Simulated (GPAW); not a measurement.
# Anisotropy of VS2 monolayer

Wanted: anisotropy for VS2 monolayer, with the cost of each step.

Main program and level: GPAW 26.7.0; PBE with U = 2.56 eV on V d; plane waves with GPAW's PAW setups, scalar-relativistic.

### Step 1. Starting point

The cell holds 3 atoms: 1 V and 2 S. Its edges and angles: a = 3.270 Å, b = 3.270 Å, c = 17.840 Å, α = 90.0°, β = 90.0°, γ = 120.0°. It derives from VS2. one layer cut from the bulk crystal, unrelaxed, 15 A of vacuum. Vacuum lies along c.

### Step 2. The magnetic state

All later steps read the density of this run. A Hubbard U of customary size acts on the open shell; it was not fitted to this crystal.

File order1.py:

```python
import json
import numpy as np
from ase import Atoms
from ase.parallel import paropen, parprint
from gpaw import GPAW

atoms = Atoms(['V', 'S', 'S'],
    cell=[[3.269665, 0.0, 0.0],
         [-1.634833, 2.831613, 0.0],
         [0.0, 0.0, 17.840478]],
    scaled_positions=[[0.0, 0.0, 0.5],
         [0.333333, 0.666667, 0.420392],
         [0.666667, 0.333333, 0.579608]],
    pbc=True,
    magmoms=[2.0, 0.0, 0.0])
atoms.calc = GPAW(mode={'name': 'pw', 'ecut': 550},
    xc='PBE',
    kpts={'size': (6, 6, 1), 'gamma': True},
    occupations={'name': 'fermi-dirac', 'width': 0.05},
    convergence={'density': 1e-05, 'energy': 1e-05},
    maxiter=200,
    setups={'V': ':d,2.56'},
    symmetry={'tolerance': 1e-4},
    txt='order1.txt')
e = atoms.get_potential_energy(force_consistent=True)
res = {'free_energy': e, 'energy_sigma0': atoms.get_potential_energy(), 'fermi_energy': atoms.calc.get_fermi_level()}
res['moments'] = atoms.get_magnetic_moments().tolist()
res['total'] = atoms.get_magnetic_moment()
parprint('site moments (muB):', np.round(res['moments'], 3))
parprint(f"total moment: {res['total']:.3f} muB")
parprint(f'free energy: {e:.6f} eV')
atoms.calc.write('order1.gpw')
with paropen('results.json', 'w') as f:
    json.dump(res, f)
```

Run with:

```bash
OMP_NUM_THREADS=1 python3 order1.py > order1.log
```

Numbers of over 12 decimals in the logs are rounded to 6 here.

Output:

```text
site moments (muB): [ 1.203 -0.106 -0.106]
total moment: 1.024 muB
free energy: -16.830156 eV

--- order1.txt ---
Input parameters:
  mode=PW(ecut=550),
  convergence={'density': 1e-05, 'energy': 1e-05},
  kpts=MonkhorstPack(size=(6, 6, 1), gamma=True),
  maxiter=200,
  occupations=Occupations(name='fermi-dirac', width=0.05),
  setups={'V': ':d,2.56'},
  symmetry=Symmetry(tolerance=0.0001),
  xc=XC(name='PBE')

Diagonalizing LCAO Hamiltonian
Converting LCAO to pw mode

            S

       V S

Atoms  # Å, Bohr magnetons
|   | symbol |         x |        y |         z |    initial magnetic moments |
|---|--------|-----------|----------|-----------|-----------------------------|
| 0 |      V |  0.000000 | 0.000000 |  8.920239 | ( 0.0000,  0.0000,  2.0000) |
| 1 |      S | -0.000002 | 1.887743 |  7.499994 | ( 0.0000,  0.0000,  0.0000) |
| 2 |      S |  1.634834 | 0.943870 | 10.340484 | ( 0.0000,  0.0000,  0.0000) |

Unit cell  # Å
| periodic |         x |        y |         z |   lengths |     angles |
|----------|-----------|----------|-----------|-----------|------------|
|      yes |  3.269665 | 0.000000 |  0.000000 |  3.269665 |  90.000000 |
|      yes | -1.634833 | 2.831613 |  0.000000 |  3.269665 |  90.000000 |
|      yes |  0.000000 | 0.000000 | 17.840478 | 17.840478 | 120.000007 |

Number of symmetries: 12

BZ-sampling:
  Number of BZ points: 36
  Number of IBZ points: 7

  Monkhorst-Pack size: [6, 6, 1]
  Monkhorst-Pack shift: [0.083333, 0.083333, 0.0]

Plane wave coefficients: 4881
Cutoff: 550.0 eV

Spin-components: 2 (collinear spins)
Bands:           21
Projectors:      16
Spin-degeneracy: 1
Datatype:        complex128

Parallelization:
  kpt:    1
  domain: 1
  band:   1

Density:
  Valence electrons: 25.0
  Components: 2
  Grid points: [18 18 98]
  Charge: 0.0  # |e|

Potential:
  Grid points: [18 18 98]

[... setups left out ...]
Reference energy: -47535.735357  # eV

eigensolver:
  PPCG
  Converge bands: occupied
  niter=2

density mixing:
  MSR1-Mixer
  Pratt-step length: 0.05
  Maximum mixing coefficient: 0.75
  Old densities: 10
  SVD Regularization: 0.005
  Good broyden scale: 1.0
  Trust region scale: 1.0
  Backstep threshold: 4.0
  History deletion threshold: 6.0
  Fourier metric: weight=20.0, sigma=0.015

occupation numbers:
  Fermi-Dirac:
    width: 0.0500  # eV

poisson solver:
  ecut: 4400.0  # eV

xc functional:
  name: PBE with 2 nearest neighbor stencil

convergence criteria:
- Maximum integral of absolute [dens]ity change: 1e-05 electrons / valence electron
- Maximum [total energy] change in last 3 cyles: 1e-05 eV / valence electron
- Maximum integral of absolute [eigenst]ate change: 4e-08 eV^2 / valence electron
maximum number of iterations: 200

SCF iterations
|iter     |      energy | eigst |  dens |  magmom |
|---------|-------------|-------|-------|---------|
|iter:   1|       0s |  -17.097995 | +0.39 |       |  +2.0017|
|iter:   2|       1s |  -16.926672 | -0.89 | -0.92 |  +1.9517|
|iter:   3|       2s |  -16.634143 | -1.44 | -0.98 |  +1.6790|
|iter:   4|       3s |  -16.689329 | -2.10 | -1.25 |  +1.4304|
|iter:   5|       4s |  -16.749581 | -2.28 | -1.51 |  +1.1059|
|iter:   6|       5s |  -16.757362 | -3.14 | -2.19 |  +1.0756|
|iter:   7|       5s |  -16.776001 | -2.96 | -2.31 |  +1.0168|
|iter:   8|       6s |  -16.808434 | -2.81 | -2.30 |  +1.0102|
|iter:   9|       7s |  -16.818189 | -3.02 | -2.16 |  +1.0144|
|iter:  10|       8s |  -16.819573 | -3.63 | -2.40 |  +1.0341|
|iter:  11|       9s |  -16.812806 | -2.49 | -2.59 |  +1.0118|
|iter:  12|      10s |  -16.824290 | -2.74 | -2.19 |  +1.0289|
|iter:  13|      11s |  -16.827526 | -3.64 | -2.80 |  +1.0239|
|iter:  14|      12s |  -16.827997 | -4.10 | -3.21 |  +1.0241|
|iter:  15|      13s |  -16.827988 | -5.51 | -3.92 |  +1.0241|
|iter:  16|      13s |  -16.827992c| -6.10 | -4.22 |  +1.0240|
|iter:  17|      14s |  -16.827994c| -6.60 | -4.58 |  +1.0240|
|iter:  18|      15s |  -16.827994c| -7.06 | -5.11c|  +1.0240|
|iter:  19|      16s |  -16.827994c| -7.59c| -5.66c|  +1.0240|

Converged in 19 steps
Energy contributions relative to reference atoms: (reference = -47535.735357)

Energy contributions:
  Kinetic:          14.395843
  Coulomb:         -16.010537
  Zero:              0.275114
  External:          0.000000
  Xc:              -15.486251
  Entropy:          -0.004325
  Spinorbit:         0.000000
  ----------------------------
  Free energy:     -16.830156
  Extrapolated:    -16.827994

dipole moment: (-3.971885, -6.879509, 0.000003)  # |e|*Ang

Total magnetic moment: (0.000000, 0.000000, 1.023985)

Local magnetic moments
|        x |        y |         z |
|----------|----------|-----------|
| 0.000000 | 0.000000 |  1.202800 |  # V    0
| 0.000000 | 0.000000 | -0.105997 |  # S    1
| 0.000000 | 0.000000 | -0.105997 |  # S    2

Fermi level: -1.604
Eigenvalues  # (at kpt = [0.000, 0.000, 0.000])
| band index |      eig [eV] | occ [0-1] |      eig [eV] | occ [0-1] |
|------------|---------------|-----------|---------------|-----------|
|          0 |       -67.543 |     1.000 |       -66.290 |     1.000 |
|        ... |               |           |               |           |
|          5 |       -14.562 |     1.000 |       -14.701 |     1.000 |
|          6 |        -7.312 |     1.000 |        -6.729 |     1.000 |
|          7 |        -4.932 |     1.000 |        -4.521 |     1.000 |
|          8 |        -4.932 |     1.000 |        -4.521 |     1.000 |
|          9 |        -3.497 |     1.000 |        -3.557 |     1.000 |
|         10 |        -3.002 |     1.000 |        -1.668 |     0.783 |
|         11 |        -2.153 |     1.000 |        -1.668 |     0.783 |
|         12 |        -2.152 |     1.000 |        -0.795 |     0.000 |
|         13 |        -1.459 |     0.052 |        -0.794 |     0.000 |
|         14 |        -1.459 |     0.052 |         0.344 |     0.000 |
|         15 |         1.415 |     0.000 |         1.792 |     0.000 |
|         16 |         1.416 |     0.000 |         1.793 |     0.000 |
|         17 |         3.267 |     0.000 |         3.393 |     0.000 |
|         18 |         3.592 |     0.000 |         3.618 |     0.000 |
|         19 |         4.423 |     0.000 |         4.476 |     0.000 |
|         20 |         4.794 |     0.000 |         4.955 |     0.000 |

Gap: 0.209 eV
Transition (v -> c):
  (s=1, k=0, n=11, [0.00, 0.00, 0.00]) -> (s=0, k=0, n=13, [0.00, 0.00, 0.00])
No difference between direct/indirect transitions
```

It took 19 s on 1 MPI rank of AMD EPYC 9R45, shared host; peak memory 0.24 GiB.

Spin moment in the augmentation sphere by atom:

```csv
atom,spin moment in the augmentation sphere (μB)
V1,1.20
S2,-0.11
S3,-0.11
```

Numbers from this step:

```
magnetization : 1.024 μB
final state   : ferromagnetic
```

After 19 cycles the largest moment stands at 1.20 μB.

### Step 3. Non-self-consistent run

The steps that follow sum over empty states, which the ground-state run does not converge; 29 states a spin are converged here at the frozen density and written with their wave functions.

It starts from the saved density of the lowest of the states tried.

File nscf.py:

```python
from gpaw import GPAW

calc = GPAW('order1.gpw').fixed_density(
    kpts={'size': (8, 8, 1), 'gamma': True},
    nbands=33,
    convergence={'bands': 29, 'eigenstates': 1e-9},
    eigensolver='ppcg',
    parallel={'domain': 1},
    txt='nscf.txt')
calc.write('nscf.gpw', mode='all')
```

Run with:

```bash
OMP_NUM_THREADS=1 python3 nscf.py > nscf.log
```

Output:

```text
Input parameters:
  mode=PW(ecut=550),
  convergence={'bands': 29, 'eigenstates': 1e-09},
  eigensolver=PPCG(niter=2, min_niter=1, max_buffer_mem=209715200, blocksize=None, rr_modulo=5, include_cg=True, promote_inner_dtype=False, tolerances=None),
  gpts=array([18, 18, 98]),
  kpts=MonkhorstPack(size=(8, 8, 1), gamma=True),
  maxiter=200,
  nbands=33,
  occupations=Occupations(name='fermi-dirac', width=0.05),
  parallel={'domain': 1},
  setups={'V': ':d,2.56'},
  symmetry=Symmetry(tolerance=0.0001),
  xc=XC(name='PBE')
```

Wall time 31 s (1 MPI rank); peak memory 0.29 GiB.

### Step 4. Magnetocrystalline anisotropy

Spin–orbit coupling is added in the basis of the saved states for each direction of the moments. The change in the band energy is the anisotropy energy, with no new self-consistent run.

File anisotropy.py:

```python
import json
import numpy as np
from ase.parallel import paropen, parprint
from gpaw import GPAW
from gpaw.spinorbit import soc_eigenstates

calc = GPAW('nscf.gpw')
angles = [[0.0, -180.0], [90.0, 0.0], [90.0, 90.0], [15.0, 0.0], [30.0, 0.0], [45.0, 0.0], [60.0, 0.0], [75.0, 0.0]]  # theta, phi in degrees
res = {'rows': []}
for scale in [1.0]:
    e0 = None
    for theta, phi in angles:
        soc = soc_eigenstates(calc, n2=29, scale=scale, theta=theta, phi=phi)
        e = soc.calculate_band_energy()
        e0 = e if e0 is None else e0
        orbital = soc.get_orbital_magnetic_moments()
        res['rows'].append([scale, theta, phi, 1000 * (e - e0), orbital.tolist()])
        parprint(f'scale {scale} theta {theta:6.1f} phi {phi:6.1f}  dE = {1000 * (e - e0):9.4f} meV  |L| =', np.round(np.linalg.norm(orbital, axis=1), 4))
with paropen('results.json', 'w') as f:
    json.dump(res, f)
```

Run with:

```bash
OMP_NUM_THREADS=1 python3 anisotropy.py > anisotropy.log
```

Output:

```text
scale 1.0 theta    0.0 phi -180.0  dE =    0.0000 meV  |L| = [0.0055 0.0006 0.0006]
scale 1.0 theta   90.0 phi    0.0  dE =   -0.3175 meV  |L| = [0.0163 0.0021 0.0021]
scale 1.0 theta   90.0 phi   90.0  dE =   -0.3174 meV  |L| = [0.0163 0.0021 0.0021]
scale 1.0 theta   15.0 phi    0.0  dE =   -0.0220 meV  |L| = [0.0068 0.0008 0.0008]
scale 1.0 theta   30.0 phi    0.0  dE =   -0.0817 meV  |L| = [0.0094 0.0012 0.0012]
scale 1.0 theta   45.0 phi    0.0  dE =   -0.1618 meV  |L| = [0.0121 0.0015 0.0015]
scale 1.0 theta   60.0 phi    0.0  dE =   -0.2403 meV  |L| = [0.0144 0.0018 0.0018]
scale 1.0 theta   75.0 phi    0.0  dE =   -0.2970 meV  |L| = [0.0158 0.002  0.002 ]
```

It took 2.6 s on 1 MPI rank; peak memory 0.18 GiB.

Directions, in the order of the table: the normal; the first cell vector; the in-plane normal to it; 0.17 of the way from the normal to the first cell vector; 0.33 of the way from the normal to the first cell vector; 0.50 of the way from the normal to the first cell vector; 0.67 of the way from the normal to the first cell vector; 0.83 of the way from the normal to the first cell vector.

Theta from the Cartesian z axis, phi from x; spin up lies along the direction. Anisotropy, by row:

```csv
spin-orbit scale,theta (degrees),phi (degrees),band energy less the first direction's (meV a cell),orbital moment of atom 1 along the direction (μB),sum of orbital moments along the direction (μB a cell)
1,0,-180,0,-0.005513,-0.004294
1,90,0,-0.3175,-0.01627,-0.02047
1,90,90,-0.3174,-0.01627,-0.02047
1,15,0,-0.02204,-0.006231,-0.005382
1,30,0,-0.08166,-0.008194,-0.00835
1,45,0,-0.1618,-0.01088,-0.0124
1,60,0,-0.2403,-0.01357,-0.01644
1,75,0,-0.297,-0.01555,-0.01939
```

### Step 5. Results

| Property | Result |
| --- | --- |
| state | ferromagnetic |
| largest site moment | 1.20 μB |
| spread of the directions' energies | 0.317 meV a cell |
| easiest direction tried | the plane normal to the layer's normal |

**Reading.** About the ferromagnetic state the directions differ by 0.317 meV a cell, with the plane normal to the layer's normal easiest. The anisotropy comes from the force theorem at a frozen potential; it needs a check on a finer mesh, and shape anisotropy is not in it. Under a U a part-filled d shell can order its orbitals; no such lower state was searched for, and the cell's symmetry can forbid it.

[Logs and program files are shortened in this print: banners, set-up blocks, solver, clock and traceback lines can be left out without a mark of their own.]

[Logs are printed without paths, hosts, clocks, repeated set-up lines and the standing remarks that a program may print on its own settings, such as how far it seeks lower states.]

[Hosts, paths, dates, database ids (printed as entryN), source tags and the programs' standing remarks are cut or masked in the printed files.]

[Where a cell is said to come from a database of computed structures, the database is the Materials Project.]
